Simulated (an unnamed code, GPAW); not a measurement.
## WSeS (model structure): what the settings do to the optical spectrum

Aim: to see which settings the spectrum of WSeS (model structure) depends on. The cell was made here by substitution or stacking, whether or not such a phase is known. The cell is first relaxed with the unnamed code.

Method: DFT, PBE, plane-wave PAW (GPAW data sets), scalar-relativistic, RPA, optical limit, in GPAW 26.7.0.

### Step 1. Starting point

The cell holds 3 atoms: 1 W, 1 Se and 1 S. Its edges and angles: a = 3.314 Å, b = 3.314 Å, c = 30.335 Å, α = 90.0°, β = 90.0°, γ = 120.0°. All Mo replaced by W in a single layer of MoSeS. Vacuum lies along c. The height across the vacuum is the one that the program set for its solve, not the one typed.

### Step 2. Relaxation

The structure was built or cut out here, so it is relaxed before any spectrum is computed.

This step: DFT, PBE, plane-wave PAW, default files, scalar-relativistic, relaxation (unnamed code).

The input, input.yaml:

```yaml
crystal:
  lattice:
    - [3.3143003349, 2.9e-09, 0.0]
    - [-1.6571501699, 2.8702682843, 0.0]
    - [0.0, 0.0, 19.20653151]
  atoms:
    - { symbol: W, position: [0.0, 0.0, 0.50454978] }
    - { symbol: Se, position: [0.6666666667, 0.3333333333, 0.41493916] }
    - { symbol: S, position: [0.6666666667, 0.3333333333, 0.58506084] }
  periodic: [true, true, false]
kpoints:
  mp_grid: { grid: [8, 8, 1] }
scf:
  occupations: { method: fermi_dirac, width: 0.05 }
hamiltonian:
  xc: pbe
output:
  forces: true
  stress: true
relax:
  f_tol: 0.02
  max_steps: 50
  cell: {}
```

The run is started by

```sh
$ dft run input.yaml --threads 1 --pin off --max-ram 4096MiB --backend cpu --events-out ev --progress --plain --runs-dir out
```

Numbers of over 12 decimals in the logs are rounded to 6 here.

What it wrote:

```text
[...]
F+E_penalty+E_count = -16758.01814875 eV   max|allowed force component| = 9.312e-3 eV/Å   (the final SCF, on the basis selected at the relaxed cell)
  cell:  # Å, volume = 277.9939 Å³
    - [3.252977, 2.811507345424304e-9, 0]
    - [-1.626489, 2.817161, 0]
    - [0, 0, 30.334895]
  atoms:
    - { symbol: W, position: [8.634745887473416e-17, -1.2339032204855822e-17, 0.319461] }
    - { symbol: Se, position: [0.666667, 0.333333, 0.263017] }
    - { symbol: S, position: [0.666667, 0.333333, 0.370127] }
[key lines of the parts left out:]
SCF converged after 7 iterations
Free energy (F): -16758.018149 eV
Fermi energy:    -4.541500 eV
P = ½ c Tr σ = -0.0147 N/m
```

Run time: 30 s. Hardware: 1 thread of Arm Neoverse V2, shared host; peak memory 0.44 GiB.

With the open boundary the program solves in a cell lengthened to 30.3 Å along the normal; volumes below are of that cell.

Step by step:

```csv
step,energy less that of the first step (eV),largest force component (eV/Å),volume (Å³)
1,0.0000,0.5396,288.57
2,-0.0330,0.6639,275.60
3,-0.0471,0.1229,276.87
4,-0.0479,0.0320,278.63
5,-0.0481,0.0093,277.99
6*,-0.0478,0.0093,277.99
```

Relaxation steps marked * repeat the geometry before them on a plane-wave basis chosen anew for their cell, so energy and pressure can jump there.

The run keeps the 6 symmetry operations that it works with, so distortions that break them were not tested.

```csv
cell as run,before,after,change
a (Å),3.314,3.253,-1.9 %
b (Å),3.314,3.253,-1.9 %
```

Final coordinates:

```xyz
3
Lattice="3.2530 0.0000 0.0000 -1.6265 2.8172 0.0000 0.0000 0.0000 30.3349" Properties=species:S:1:pos:R:3
W     0.0000    0.0000    9.6908
Se    1.6265    0.9391    7.9786
S     1.6265    0.9391   11.2278
```

The relaxation ends with a largest force component of 0.0093 eV/Å.

### Step 3. Ground state

First the ground state: is it a metal or has it a gap?

This step: DFT, PBE, plane-wave PAW (GPAW data sets), scalar-relativistic, ground state (GPAW 26.7.0).

The cell differs from the one that the last finished run ended in (c 30.335 → 19.207 Å).

The input, gs.py:

```python
from ase import Atoms
from ase.dft.bandgap import bandgap
from gpaw import GPAW, PW, FermiDirac

atoms = Atoms(['W', 'Se', 'S'],
              cell=[[3.252977318418, 0.000000002786, 0.000000000000],
                    [-1.626488661621, 2.817160994292, 0.000000000000],
                    [0.000000000000, 0.000000000000, 19.206531510000]],
              scaled_positions=[[0.000000000000, 1.000000000000, 0.504562786200],
                                [0.666666666667, 0.333333333333, 0.415414610200],
                                [0.666666666667, 0.333333333333, 0.584585389800]],
              pbc=[True, True, False])
atoms.calc = GPAW(mode=PW(500), xc='PBE', kpts={'size': (8, 8, 1), 'gamma': True},
                  occupations=FermiDirac(0.05), maxiter=150, txt='gs.txt')
print('energy (eV)', atoms.get_potential_energy())
print('Fermi level (eV)', atoms.calc.get_fermi_level())
print('valence electrons', atoms.calc.get_number_of_electrons())
print('gap (eV)', bandgap(atoms.calc, output=None)[0])
print('direct gap (eV)', bandgap(atoms.calc, direct=True, output=None)[0])
atoms.calc.write('gs.gpw')
```

The run is started by

```sh
$ OMP_NUM_THREADS=1 python gs.py
```

What it wrote:

```text
__  _  _
 | _ |_)|_||  |
 |__||  | ||/\| - 26.7.0

Versions:
  Python: 3.12.14
  ASE:    3.29.0
  Numpy:  2.5.5
  Scipy:  1.18.1
  Libxc:  7.0.0

Input parameters:
  mode=PW(ecut=500.0),
  kpts=MonkhorstPack(size=(8, 8, 1), gamma=True),
  maxiter=150,
  occupations=Occupations(name='fermi-dirac', width=0.05, fixmagmom=False),
  xc=XC(name='PBE')

Diagonalizing LCAO Hamiltonian
Converting LCAO to pw mode

[...]
|         18 |         4.222 |     0.000 |
|         19 |         4.339 |     0.000 |

Gap: 1.981 eV
Transition (v -> c):
  (s=0, k=0, n=12, [0.00, 0.00, 0.00]) -> (s=0, k=6, n=13, [0.38, 0.38, 0.00])
Direct/indirect transitions are different
Direct gap: 2.076 eV
Transition at: (s=0, k=6, n=12, [0.38, 0.38, 0.00])
vacuum-level: 4.440  # V

--- standard output ---
energy (eV) -21.219545
Fermi level (eV) -0.107255
valence electrons 26.0
gap (eV) 1.981475
direct gap (eV) 2.075507
[key lines of the parts left out:]
Converged in 16 steps
Free energy:     -21.219545
dipole moment: (-2.203054, -12.702491, -0.051103)  # |e|*Ang
```

Read-outs, printed or worked out from the files:

```
energy                 : -21.22 eV
Fermi energy           : -0.1073 eV
gap on the k-mesh      : 1.981 eV
direct gap on the mesh : 2.076 eV
electrons              : 26
```

There is a gap, 1.98 eV on this mesh (points off the mesh can give less), so no carriers' term is needed.

### Step 4. Bands for the response

The response needs many more empty bands than the density does.

This step: DFT, PBE, plane-wave PAW (GPAW data sets), scalar-relativistic, bands at fixed density (GPAW 26.7.0).

The input, nscf.py:

```python
from ase.dft.bandgap import bandgap
from gpaw import GPAW, FermiDirac

calc = GPAW('gs.gpw').fixed_density(kpts={'size': (24, 24, 1), 'gamma': True}, nbands=52, convergence={'bands': 46},
                                    occupations=FermiDirac(0.001), txt='nscf.txt')
print('gap (eV)', bandgap(calc, output=None)[0])
print('direct gap (eV)', bandgap(calc, direct=True, output=None)[0])
print('top band over the Fermi level (eV)', min(calc.get_eigenvalues(kpt=k)[45] for k in range(len(calc.get_ibz_k_points()))) - calc.get_fermi_level())
calc.write('full.gpw', mode='all')
```

The run is started by

```sh
$ OMP_NUM_THREADS=1 python nscf.py
```

What it wrote:

```text
Diagonalizing LCAO Hamiltonian
Converting LCAO to pw mode
convergence criteria:
- Maximum integral of absolute [eigenst]ate change: 4e-08 eV^2 / valence electron
maximum number of iterations: 150

SCF iterations
|iter     |      energy | eigst |  dens |
|iter:   1||             | +3.43 |       |
|iter:   2||             | +2.02 |       |
|iter:   3||             | +1.03 |       |
[...]
|iter:  14||             | -6.70 |       |
|iter:  15||             | -7.08 |       |
|iter:  16||             | -7.45c|       |
SCF steps: 16
  __  _  _
 | _ |_)|_||  |
 |__||  | ||/\| - 26.7.0

Versions:
  Python: 3.12.14
  ASE:    3.29.0
  Numpy:  2.5.5
  Scipy:  1.18.1
  Libxc:  7.0.0

Input parameters:
  mode=PW(ecut=500.0),
  convergence={'bands': 46},
  gpts=array([ 18,  18, 100]),
  kpts=MonkhorstPack(size=(24, 24, 1), gamma=True),
  maxiter=150,
  nbands=52,
  occupations=Occupations(name='fermi-dirac', width=0.001, fixmagmom=False),
  parallel={},
  xc=XC(name='PBE')

--- standard output ---
gap (eV) 1.690769
direct gap (eV) 1.690769
top band over the Fermi level (eV) 17.236371
```

This step gave:

```
gap on the k-mesh      : 1.691 eV
direct gap on the mesh : 1.691 eV
```

### Step 5. Dielectric function, RPA

Local fields let the induced charge screen the field inside the cell, which as a rule lowers ε, most along directions where the density is uneven.

This step: DFT, PBE, plane-wave PAW (GPAW data sets), scalar-relativistic, RPA, optical limit (GPAW 26.7.0).

The input, df.py:

```python
from gpaw.response.df import DielectricFunction

df = DielectricFunction('full.gpw', frequencies={'type': 'nonlinear', 'domega0': 0.03, 'omega2': 8},
                        ecut=30,
                        eta=0.2,
                        nbands=46,
                        truncation='2D',
                        txt='df.txt')
for direction in ['x', 'z']:
    df.get_polarizability(xc='RPA', direction=direction, filename=f'df_{direction}.csv')
```

The run is started by

```sh
$ OMP_NUM_THREADS=1 python df.py
```

What it wrote:

```text
Using integrator: PointIntegrator
NonLinearFrequencyDescriptor(from 0.000 to 97.120 eV, 538 points)
Nonperiodic BCs:  [False False  True]
Using integrator: PointIntegrator
NonLinearFrequencyDescriptor(from 0.000 to 97.120 eV, 538 points)
Nonperiodic BCs:  [False False  True]

Calculating chi0 body with:
    Ground state adapter containing:
    Number of spins: 1
    Number of kpoints: 576
    Number of irreducible kpoints: 61
    Number of completely occupied states: 13
    Number of partially occupied states: 13

    Linear response parametrization:
    q_c: [0.0, 0.0, 0.0]
[...]
Calculating chi0 optical extensions with:
    Ground state adapter containing:
    Number of spins: 1
    Number of kpoints: 576
    Number of irreducible kpoints: 61
    Number of completely occupied states: 13
    Number of partially occupied states: 13

    Linear response parametrization:
    Number of frequency points: 538
    Planewave cutoff: 30.0
    Number of bands: 46
    Number of planewaves: 83
    Broadening (eta): 0.2
Integrating chi0 head and wings.

Symmetries of q_c:
    Direct symmetries (Uq -> q): 6
    Indirect symmetries (TUq -> q): 6
In total 12 allowed symmetries.

61 groups of equivalent kpoints. 89.409722% reduction.

Integral kind: spectral function wings
```

Numbers from this step:

| Quantity | Value |
| --- | --- |
| static polarisability along x | 6.085 Å |
| strongest absorbance peak | 4.049 eV |
| peak absorbance | 16.17 % |

Values under the direct gap are tails of Lorentzian lines. Table of absorbance of the free sheet, E ∥ x by photon energy; read off at these points:

```csv
photon energy (eV),"absorbance of the free sheet, E ∥ x (%)"
0.00,0
0.50,0.0357
1.00,0.185
1.50,0.841
2.00,3.20
2.50,7.88
3.00,13.8
3.50,14.5
4.00,16.1
4.07,16.2
4.50,14.8
5.00,12.8
5.50,13.6
6.00,13.3
6.50,14.0
7.00,13.2
7.50,9.44
8.00,9.47
8.50,8.82
9.00,8.75
9.50,9.41
10.00,9.60
10.50,10.2
11.00,10.9
11.50,9.94
12.00,9.19
12.50,8.60
13.00,8.41
13.50,7.24
14.00,6.77
14.50,6.92
15.00,6.09
15.50,5.75
16.00,5.50
16.50,4.85
17.00,4.38
```

The most distinct maxima of the absorbance of the free sheet, E ∥ x lie at 4.07 and 10.95 eV, the highest at 4.07 eV. 

### Step 6. Scissors of 2 eV

The gap is opened by hand; the transitions move up and the static response falls.

Edit df.py of step 5 so:

```diff
@@ -7,4 +7,5 @@
                         truncation='2D',
+                        eshift=2,
                         txt='df.txt')
-for direction in ['x', 'z']:
+for direction in ['x']:
     df.get_polarizability(xc='RPA', direction=direction, filename=f'df_{direction}.csv')
```

The run is started by

```sh
$ OMP_NUM_THREADS=1 python df.py
```

What it wrote:

```text
Using integrator: PointIntegrator
NonLinearFrequencyDescriptor(from 0.000 to 97.120 eV, 538 points)
Nonperiodic BCs:  [False False  True]
Using integrator: PointIntegrator
NonLinearFrequencyDescriptor(from 0.000 to 97.120 eV, 538 points)
Nonperiodic BCs:  [False False  True]

Calculating chi0 body with:
    Ground state adapter containing:
    Number of spins: 1
    Number of kpoints: 576
    Number of irreducible kpoints: 61
    Number of completely occupied states: 13
    Number of partially occupied states: 13

    Linear response parametrization:
    q_c: [0.0, 0.0, 0.0]
[...]
Calculating chi0 optical extensions with:
    Ground state adapter containing:
    Number of spins: 1
    Number of kpoints: 576
    Number of irreducible kpoints: 61
    Number of completely occupied states: 13
    Number of partially occupied states: 13

    Linear response parametrization:
    Number of frequency points: 538
    Planewave cutoff: 30.0
    Number of bands: 46
    Number of planewaves: 83
    Broadening (eta): 0.2
Integrating chi0 head and wings.

Symmetries of q_c:
    Direct symmetries (Uq -> q): 6
    Indirect symmetries (TUq -> q): 6
In total 12 allowed symmetries.

61 groups of equivalent kpoints. 89.409722% reduction.

Integral kind: spectral function wings
```

This step gave:

```
static polarisability along x : 4.088 Å
strongest absorbance peak     : 6.030 eV
peak absorbance               : 22.30 %
```

The runs together. The absorbance of the free sheet by photon energy; read off at these points:

```csv
photon energy (eV),base run (%),scissors of 2 eV (%)
0.00,0,0
0.50,0.0357,0.00745
1.00,0.185,0.0315
1.50,0.841,0.0785
2.00,3.20,0.163
2.50,7.88,0.324
3.00,13.8,0.685
3.50,14.5,2.06
4.00,16.1,6.30
4.07,16.2,6.83
4.50,14.8,13.3
5.00,12.8,21.0
5.50,13.6,21.0
6.00,13.3,22.2
6.50,14.0,20.0
7.00,13.2,17.1
7.50,9.44,17.7
8.00,9.47,17.0
8.50,8.82,17.6
9.00,8.75,16.4
9.50,9.41,11.7
10.00,9.60,11.6
10.50,10.2,10.7
11.00,10.9,10.5
11.50,9.94,11.2
12.00,9.19,11.4
12.50,8.60,12.0
13.00,8.41,12.7
13.50,7.24,11.5
14.00,6.77,10.6
14.50,6.92,9.90
15.00,6.09,9.67
15.50,5.75,8.29
16.00,5.50,7.75
16.50,4.85,7.88
17.00,4.38,6.94
```

The static polarisability goes from 6.08 to 4.09 Å and the strongest peak goes from 4.05 to 6.03 eV.

### Step 7. Local-field cutoff, 100 eV

The size of the dielectric matrix is changed.

The input, df.py:

```python
from gpaw.response.df import DielectricFunction

df = DielectricFunction('full.gpw', frequencies={'type': 'nonlinear', 'domega0': 0.03, 'omega2': 8},
                        ecut=100,
                        eta=0.2,
                        nbands=46,
                        truncation='2D',
                        txt='df.txt')
for direction in ['z']:
    df.get_polarizability(xc='RPA', direction=direction, filename=f'df_{direction}.csv')
```

The run is started by

```sh
$ OMP_NUM_THREADS=1 python df.py
```

What it wrote:

```text
Using integrator: PointIntegrator
NonLinearFrequencyDescriptor(from 0.000 to 97.120 eV, 538 points)
Nonperiodic BCs:  [False False  True]
Using integrator: PointIntegrator
NonLinearFrequencyDescriptor(from 0.000 to 97.120 eV, 538 points)
Nonperiodic BCs:  [False False  True]

Calculating chi0 body with:
    Ground state adapter containing:
    Number of spins: 1
    Number of kpoints: 576
    Number of irreducible kpoints: 61
    Number of completely occupied states: 13
    Number of partially occupied states: 13

    Linear response parametrization:
    q_c: [0.0, 0.0, 0.0]
[...]
Calculating chi0 optical extensions with:
    Ground state adapter containing:
    Number of spins: 1
    Number of kpoints: 576
    Number of irreducible kpoints: 61
    Number of completely occupied states: 13
    Number of partially occupied states: 13

    Linear response parametrization:
    Number of frequency points: 538
    Planewave cutoff: 100.0
    Number of bands: 46
    Number of planewaves: 421
    Broadening (eta): 0.2
Integrating chi0 head and wings.

Symmetries of q_c:
    Direct symmetries (Uq -> q): 6
    Indirect symmetries (TUq -> q): 6
In total 12 allowed symmetries.

61 groups of equivalent kpoints. 89.409722% reduction.

Integral kind: spectral function wings
```

The runs together. Im polarisability per area against photon energy; read off at these points:

```csv
photon energy (eV),base run (Å),"local-field cutoff, 100 eV (Å)"
0,0,0
1,6.1e-4,6.1e-4
2,0.00149,0.00148
3,0.00593,0.00579
4,0.0127,0.0125
5,0.0208,0.0206
6,0.0369,0.0373
7,0.0492,0.0484
8,0.0649,0.0645
9,0.0819,0.0807
10,0.0882,0.0891
11,0.0897,0.0895
12,0.123,0.126
13,0.120,0.122
14,0.159,0.169
15,0.176,0.184
16,0.200,0.207
17,0.240,0.253
```

(Continued in part 2 of 2.)

[Machine, clock and banner lines and Python warnings are left out of the logs.]

[Logs are printed without paths, hosts, clocks, repeated set-up lines and the standing remarks that a program may print on its own settings, such as how far it seeks lower states.]

[Hosts, paths, dates, database ids (printed as entryN), source tags and the programs' standing remarks are cut or masked in the printed files.]
